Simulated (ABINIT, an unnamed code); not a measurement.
Computed results, one entry a study.

**TlBr (Fm-3m): third-order response**

Symmetry: Fm-3m, No. 225, cubic system. The conventional cell has a = 6.326 Å, b = 6.326 Å, c = 6.326 Å, α = 90.00°, β = 90.00°, γ = 90.00°. Nearest to Tl lie 6 Br at 3.16 Å. Nearest to Br lie 6 Tl at 3.16 Å. Farther neighbours and most contacts between anions are not listed.

```xyz
2
Lattice="-3.1630 0.0000 3.1630 0.0000 3.1630 3.1630 -3.1630 3.1630 0.0000" Properties=species:S:1:pos:R:3 pbc="T T T"
Tl    0.0000    0.0000    0.0000
Br   -3.1630    3.1630    3.1630
```

| Quantity | Value |
| --- | --- |
| method | DFT LDA, scalar-relativistic, plane waves, HGH norm-conserving pseudopotentials |
| program | ABINIT 10.8.3 |
| settings of one run | cutoff 20 Ha, 6×6×6 k-mesh, ecutsm 0.5 Ha, nonlocal form Legendre, fixed occupations, q point (0, 0, 0), field response on, Raman on, tolvrs 1.00e-10 |
| notes | The program’s warnings: Pseudopotential file pspxc: 1, not equal TO input ixc: 7 
 and input ival=0 not equal disk file ival=5
. These are harmonic frequencies at zero temperature: anharmonic shifts and linewidths and thermal expansion are left out. Spin-orbit coupling is left out, which can matter for the heavy elements here. The HGH files keep few electrons and have no core correction, which is cheap but rough for Tl. The structure comes from a database by way of an earlier relaxation and need not be the phase that is stable at ambient conditions. |
| space group after relaxation | Fm-3m |
| volume per atom | 31.6 Å³ |
| highest optical zone-centre mode (no LO-TO term) | 59.8 cm⁻¹ |
| highest mode moved by the LO-TO term | 106.9 cm⁻¹ |
| mean high-frequency dielectric constant | 7.07 |
| largest Born charge in size (third of the trace) | 2.04 e |
| mean static dielectric constant | 22.6 |
| imaginary optical modes at the zone centre (no q mesh in this session) | none |

No mode is Raman active in this structure; the strongest infrared line lies at 60 cm⁻¹. At the LDA level the optical modes of TlBr (Fm-3m) at the zone centre (no LO-TO term) lie at 60 cm⁻¹.

Wall times in the study that this comes from, which may hold more runs than are used here (LDA, TlBr, 2 atoms, k-mesh 6×6×6), on shared hosts:

| program | run | cutoff | hardware | runs | wall time |
| --- | --- | --- | --- | --- | --- |
| unnamed code | SCF | 843.6 eV | 2 threads of Arm Neoverse N1 | 1 | 2 s |
| unnamed code | cell relaxation | 843.6 eV | 2 threads of Arm Neoverse N1 | 2 | 5.1 to 14 s each |

Each time is that of one step. Some steps read the files of earlier runs, which need not all be listed here.

[Host names and launcher messages were left out of these logs when they were recorded.]

[Logs are printed without paths, hosts, clocks, repeated set-up lines and the standing remarks that a program may print on its own settings, such as how far it seeks lower states.]

[Hosts, paths, dates, database ids (printed as entryN), source tags and the programs' standing remarks are cut or masked in the printed files.]
